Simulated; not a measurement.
# LiF (Griceite, Fm-3m) under biaxial strain in the (001) plane, part 3 of 3

Wanted: the shifts of the zone-centre modes of LiF (Griceite, Fm-3m) with strain.

DFT PBE, scalar-relativistic, plane waves, PAW; PAW set soft_1.

So far, highest optical mode at the zone centre (no LO-TO term) (cm⁻¹): step 4 (modes at rest) 266; step 6 (strain 4 %) 360.

**8. Zone-centre modes of the member: biaxial strain of -4 % in the (001) plane**

The zone-centre modes follow for biaxial strain of -4 % in the (001) plane, with the response to a field.

input.yaml reads:

```yaml
crystal:
  lattice:
    - [0.0, 1.952264428, 2.1148006701]
    - [1.952264428, 0.0, 2.1148006701]
    - [1.952264428, 1.952264428, 0.0]
  atoms:
    - { symbol: Li, position: [0.0, 0.0, 0.0] }
    - { symbol: F, position: [0.5, 0.5, 0.5] }
kpoints:
  mp_grid: { grid: [12, 12, 12] }
hamiltonian:
  xc: pbe
  pseudopotentials: { kind: paw, paw: { folder: soft_1 } }
scf:
  occupations: { method: fixed }
output:
  eigenvalues: true
phonons:
  method: dfpt
  dielectric: true
  rigid_motions: translations
```

Launch:

```
$ dft run input.yaml --threads 4 --pin off --max-ram 10240MiB --backend cpu --events-out ev --progress --plain --runs-dir out
```

Numbers of over 12 decimals in the logs are rounded to 6 here.

The program printed:

```text
[...]
Crystal: 2 atoms, lattice volume = 16.120 Å³
Basis set: ecut = 420 eV, 315 PW (Γ), exchange–correlation on 40×40×40 points (8 copies of the dense FFT grid, shifted against one another)
Bands: 9, of which v1, the nominal top of the filled ones, is band 5 counted from 1 (4 counted from 0)
Symmetry: 16 space group operations
k-points: 476 of 1728 (irreducible under 2 space group operations, time reversal used)
[...]
optical modes at Γ + LO–TO along q̂ = [1.0000, 0.0000, 0.0000]:
      ω (cm⁻¹)  modes    IR ((D/Å)²/amu)
[...]
optical modes at Γ + LO–TO along q̂ = [0.0000, 1.0000, 0.0000]:
      ω (cm⁻¹)  modes    IR ((D/Å)²/amu)
[...]
380.42      1             5.0067
        684.60      1             5.0067
  optical modes at Γ + LO–TO along q̂ = [0.0000, 0.0000, 1.0000]:
      ω (cm⁻¹)  modes    IR ((D/Å)²/amu)
        380.42      2            10.0134
        572.27      1             4.9295
[key lines of the parts left out:]
SCF converged after 8 iterations
Free energy (F): -1016.153249 eV
Fermi energy:    1.144176 eV
```

Wall time 18 s (4 threads of Arm Neoverse N1, shared host); peak memory 0.49 GiB; 63 s of CPU time.

Numbers from this step:

| Quantity | Value |
| --- | --- |
| sum-rule residual before enforcement | 1.15e-4 eV/Å² |
| miss of the charge sum rule | 1.92e-5 e |
| highest optical mode at the zone centre (no LO-TO term) | 380.4 cm⁻¹ |
| lowest optical zone-centre mode | 121.1 cm⁻¹ |
| mean high-frequency dielectric constant | 2.058 |
| largest Born charge (third of the trace) | 1.048 e |
| mean static dielectric constant | 19.94 |
| top of the zone-centre spectrum with the field | 684.6 cm⁻¹ |

Without the LO-TO term. Patterns of degenerate modes are one choice out of their space. Modes at Γ, with each element's share of the kinetic energy:

| mode | frequency (cm⁻¹) | symmetry | Li % | F % |
| --- | --- | --- | --- | --- |
| 1 | 0.0 | acoustic | 27 | 73 |
| 2 | 0.0 | acoustic | 27 | 73 |
| 3 | 0.0 | acoustic | 27 | 73 |
| 4 | 121.1 | A2u | 73 | 27 |
| 5 | 380.4 | Eu | 73 | 27 |
| 6 | 380.4 | Eu | 73 | 27 |

Displacements in mode 4 (121.1 cm⁻¹), the largest set to 1:
```
Li1  0.00  0.00  1.00
F2   0.00  0.00 -0.37
```

Displacements in mode 6 (380.4 cm⁻¹), the largest set to 1:
```
Li1  0.00  1.00  0.00
F2   0.00 -0.37  0.00
```

Transverse modes. Infrared lines, with heights relative to the strongest:

| position (cm⁻¹) | label | relative intensity |
| --- | --- | --- |
| 121 | A2u | 49 |
| 380 | Eu | 100 |

Without the LO-TO term the lowest optical mode is real, 121 cm⁻¹, and the highest lies at 380.4 cm⁻¹.

Between step 4 and this run (strain -4 %) the value for the highest optical mode at the zone centre (no LO-TO term) moves from 266 cm⁻¹ to 380 cm⁻¹ (+43 %).

**9. The series together**

The members are set side by side, also those not shown above.

Stress is positive in compression; energies are extrapolated to zero smearing, and E0 is that at rest; the axis is the normal of the plane; the edges not held and the atoms are relaxed in each cell. State of the crystal along the series:

| strain (%) | in-plane stress (GPa) | free strain along [001] (%) | E - E0 (meV/atom) | gap on mesh (eV) | ε∞ along the axis | ε∞ across the axis, mean | ε0 along the axis | ε0 across the axis, mean | largest Born charge in size, a third of the trace (e) | top mode with the field, highest of q along x, y and z (cm⁻¹) |
| --- | --- | --- | --- | --- | --- | --- | --- | --- | --- | --- |
| -4 | 5.975 | 3.993 | 11.51 | 9.103 | 2.085 | 2.045 | 46.59 | 6.622 | 1.048 | 684.6 |
| -3 | 4.2 | 2.873 | 6.211 | 9.042 | 2.076 | 2.047 | 25.16 | 7.375 | 1.049 | 666.7 |
| -2 | 2.626 | 1.84 | 2.648 | 8.977 | 2.067 | 2.048 | 17.46 | 8.313 | 1.051 | 649.7 |
| -1 | 1.232 | 0.885 | 0.6455 | 8.91 | 2.058 | 2.048 | 13.5 | 9.513 | 1.052 | 633.7 |
| 0 | 0.002526 | 0 | 0 | 8.841 | 2.048 | 2.048 | 11.1 | 11.1 | 1.054 | 618.6 |
| 1 | -1.08 | -0.8171 | 0.5847 | 8.726 | 2.039 | 2.048 | 9.49 | 13.27 | 1.055 | 629.5 |
| 2 | -2.02 | -1.59 | 2.228 | 8.611 | 2.029 | 2.047 | 8.325 | 16.45 | 1.056 | 640.3 |
| 3 | -2.838 | -2.311 | 4.803 | 8.493 | 2.019 | 2.045 | 7.453 | 21.51 | 1.057 | 650.8 |
| 4 | -3.543 | -2.986 | 8.188 | 8.376 | 2.009 | 2.043 | 6.775 | 30.75 | 1.057 | 661.1 |

Without the LO-TO term; optical modes are counted from below at rest and tracked from member to member by their patterns, and modes that stay within 0.3 cm⁻¹ of each other stand once; labels, where given, are those at rest; the edges not held and the atoms are relaxed in each cell. Optical modes along the series:

| strain (%) | optical mode 1 T1u, doublet (cm⁻¹) | optical mode 2 T1u, singlet (cm⁻¹) |
| --- | --- | --- |
| -4 | 380.4 | 121.1 |
| -3 | 351.2 | 167.8 |
| -2 | 322.5 | 205.1 |
| -1 | 294.1 | 237.1 |
| 0 | 265.8 | 265.8 |
| 1 | 237.3 | 291.7 |
| 2 | 208.4 | 316.1 |
| 3 | 178.2 | 338.8 |
| 4 | 145.8 | 360.1 |

Value and slope at zero strain of a cubic (a lower polynomial where under five rows exist) through the rows within 2 % of rest. Slopes at rest:

| mode | frequency (cm⁻¹) | shift per percent of strain (cm⁻¹) | shift per GPa of compressive stress (cm⁻¹) |
| --- | --- | --- | --- |
| optical mode 1 T1u, doublet | 265.8 | -28.3 | 24.52 |
| optical mode 2 T1u, singlet | 265.8 | 27.15 | -23.53 |

**10. Summary of results**

| Quantity | Value |
| --- | --- |
| members | 9 |
| highest optical mode at the zone centre (no LO-TO term), at rest | 265.8 cm⁻¹ |
| biaxial modulus in the (001) plane | 115 GPa |
| optical mode 1 T1u, doublet, shift per percent | -28.30 cm⁻¹ |
| optical mode 2 T1u, singlet, shift per percent | 27.15 cm⁻¹ |

The stress changes by 1.15 GPa for each percent, a biaxial modulus of 115 GPa in the (001) plane. For each percent the free edge responds with -0.85 %. The strain lowers the symmetry: the level at 265.8 cm⁻¹ splits, into 380.4 and 121.1 cm⁻¹ at -4 %. The fastest shift in the table of slopes is -28.3 cm⁻¹ for each percent (optical mode 1 T1u, doublet), or 24.5 cm⁻¹ for each GPa of compressive stress. For small strain, the measured shift of a line that Raman or infrared light can see, divided by its slope, estimates the stress, if the state of stress is of this kind. For infrared-active modes these slopes hold for the transverse lines; longitudinal ones carry the field and shift otherwise. These are harmonic frequencies at zero temperature: anharmonic shifts, linewidths and thermal expansion are left out. Only the zone centre was solved, so an instability at another wavevector cannot show here.

[Logs are printed without paths, hosts, clocks, repeated set-up lines and the standing remarks that a program may print on its own settings, such as how far it seeks lower states.]

[Hosts, paths, dates, database ids (printed as entryN), source tags and the programs' standing remarks are cut or masked in the printed files.]
